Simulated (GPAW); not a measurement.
The Nb L₃ edge of atom 1 in SrNbO3 (Pm-3m), with 6 O at 2.03 Å (octahedral, site symmetry m-3m), was computed in 3 ways: excited-electron core hole (neutral cell), half core hole and no core hole. Program and functional: GPAW, LDA, Gaussian full width 1.66 eV up to 4 eV, rising linearly to 3.5 eV at 25 eV; cells of 5 and 20 atoms (the run without a hole in the smaller).

Each run is counted from its own lowest empty level or Fermi level and scaled to a mean of 1 over its first 20 eV.

| E (eV) | run 1 | run 2 | run 3 |
| --- | --- | --- | --- |
| -2.0 | 0.00 | 0.01 | 0.01 |
| -1.4 | 0.03 | 0.07 | 0.14 |
| -0.8 | 0.22 | 0.39 | 0.68 |
| -0.2 | 0.90 | 1.31 | 1.83 |
| 0.4 | 2.21 | 2.54 | 3.02 |
| 1.0 | 3.23 | 3.01 | 3.37 |
| 1.6 | 3.03 | 2.71 | 2.80 |
| 2.2 | 2.17 | 2.75 | 2.21 |
| 2.8 | 1.77 | 3.11 | 2.28 |
| 3.4 | 1.93 | 3.01 | 2.48 |
| 4.0 | 2.10 | 2.45 | 2.35 |
| 4.6 | 2.03 | 1.80 | 2.03 |
| 5.2 | 1.85 | 1.33 | 1.66 |
| 5.8 | 1.68 | 1.12 | 1.38 |
| 6.4 | 1.58 | 0.98 | 1.18 |
| 7.0 | 1.38 | 0.77 | 0.97 |
| 7.6 | 0.98 | 0.49 | 0.68 |
| 8.2 | 0.56 | 0.26 | 0.38 |
| 8.8 | 0.29 | 0.15 | 0.20 |
| 9.4 | 0.18 | 0.12 | 0.13 |
| 10.0 | 0.17 | 0.15 | 0.14 |
| 10.6 | 0.20 | 0.20 | 0.18 |
| 11.2 | 0.24 | 0.25 | 0.22 |
| 11.8 | 0.27 | 0.28 | 0.25 |
| 12.4 | 0.27 | 0.29 | 0.27 |
| 13.0 | 0.28 | 0.30 | 0.27 |
| 13.6 | 0.29 | 0.32 | 0.29 |
| 14.2 | 0.32 | 0.35 | 0.31 |
| 14.8 | 0.35 | 0.37 | 0.34 |
| 15.4 | 0.38 | 0.39 | 0.36 |
| 16.0 | 0.41 | 0.43 | 0.39 |
| 16.6 | 0.45 | 0.48 | 0.43 |
| 17.2 | 0.48 | 0.52 | 0.47 |
| 17.8 | 0.51 | 0.55 | 0.50 |
| 18.4 | 0.52 | 0.55 | 0.51 |
| 19.0 | 0.51 | 0.53 | 0.51 |
| 19.6 | 0.48 | 0.49 | 0.48 |
| 20.2 | 0.43 | 0.44 | 0.44 |
| 20.8 | 0.37 | 0.37 | 0.38 |
| 21.4 | 0.31 | 0.31 | 0.32 |
| 22.0 | 0.26 | 0.27 | 0.27 |
| 22.6 | 0.23 | 0.25 | 0.24 |
| 23.2 | 0.22 | 0.24 | 0.23 |
| 23.8 | 0.24 | 0.26 | 0.23 |
| 24.4 | 0.26 | 0.28 | 0.25 |
| 25.0 | 0.30 | 0.32 | 0.28 |
| 25.6 | 0.34 | 0.37 | 0.32 |
| 26.2 | 0.38 | 0.41 | 0.37 |
| 26.8 | 0.42 | 0.46 | 0.41 |
| 27.4 | 0.44 | 0.48 | 0.44 |
| 28.0 | 0.46 | 0.50 | 0.46 |
| 28.6 | 0.46 | 0.50 | 0.46 |
| 29.2 | 0.47 | 0.50 | 0.46 |
| 29.8 | 0.48 | 0.51 | 0.47 |
| 30.4 | 0.49 | 0.53 | 0.48 |
| 31.0 | 0.51 | 0.54 | 0.50 |

Q: Which run is which?

Run 1: no core hole (area from −2 to 6 eV 13.7, main maxima 1.2 eV (3.31), 4.2 eV (2.10) and 18.4 eV (0.52)). Run 2: excited-electron core hole (neutral cell) (area from −2 to 6 eV 15.2, main maxima 1.0 eV (3.01), 3.0 eV (3.15) and 18.2 eV (0.55)). Run 3: half core hole (area from −2 to 6 eV 15.6, main maxima 0.8 eV (3.38), 3.4 eV (2.48) and 18.4 eV (0.51)). With each curve scaled to its own mean, the area from −2 to 6 eV with the hole is 15.2 against 13.7, and the centre of weight from −1 to 20 eV moves by -0.3 eV (first and strongest maxima below 20 eV: 1.2 eV (3.31), 4.2 eV (2.10) and 18.4 eV (0.52) without the hole, 1.0 eV (3.01), 3.0 eV (3.15) and 18.2 eV (0.55) with it); the shape changes all the same, by 30 % r.m.s.

Measured cost of this study's runs, whether or not they are used above (GPAW, LDA, SrNbO3, cutoff 500 eV), all on 4 MPI ranks of Arm Neoverse V2, shared host:

| run | atoms | k-mesh | spectrum's k-mesh | empty bands | core hole | wall time |
| --- | --- | --- | --- | --- | --- | --- |
| SCF | 5 | 6×6×6 | – | – | – | 7.5 s |
| core-level spectrum | 5 | 8×8×8 | 6×6×6 | 48 | – | 19 s |
| core-level spectrum | 20 | 4×4×4 | 4×4×4 | 183 | XCH | 3.1 min |
| core-level spectrum | 20 | 4×4×4 | 4×4×4 | 183 | HCH | 3.2 min |

[Hosts, paths, dates, database ids (printed as entryN), source tags and the programs' standing remarks are cut or masked in the printed files.]

[Lists of maxima count a maximum above −3 eV only where it reaches 4 % of the highest in the window and stands out from its surroundings by 2 % of it (1.5 % where it reaches 55 %); shoulders and weaker maxima are passed over, and of the rest the first, up to two pre-edge ones and the few strongest are named.]
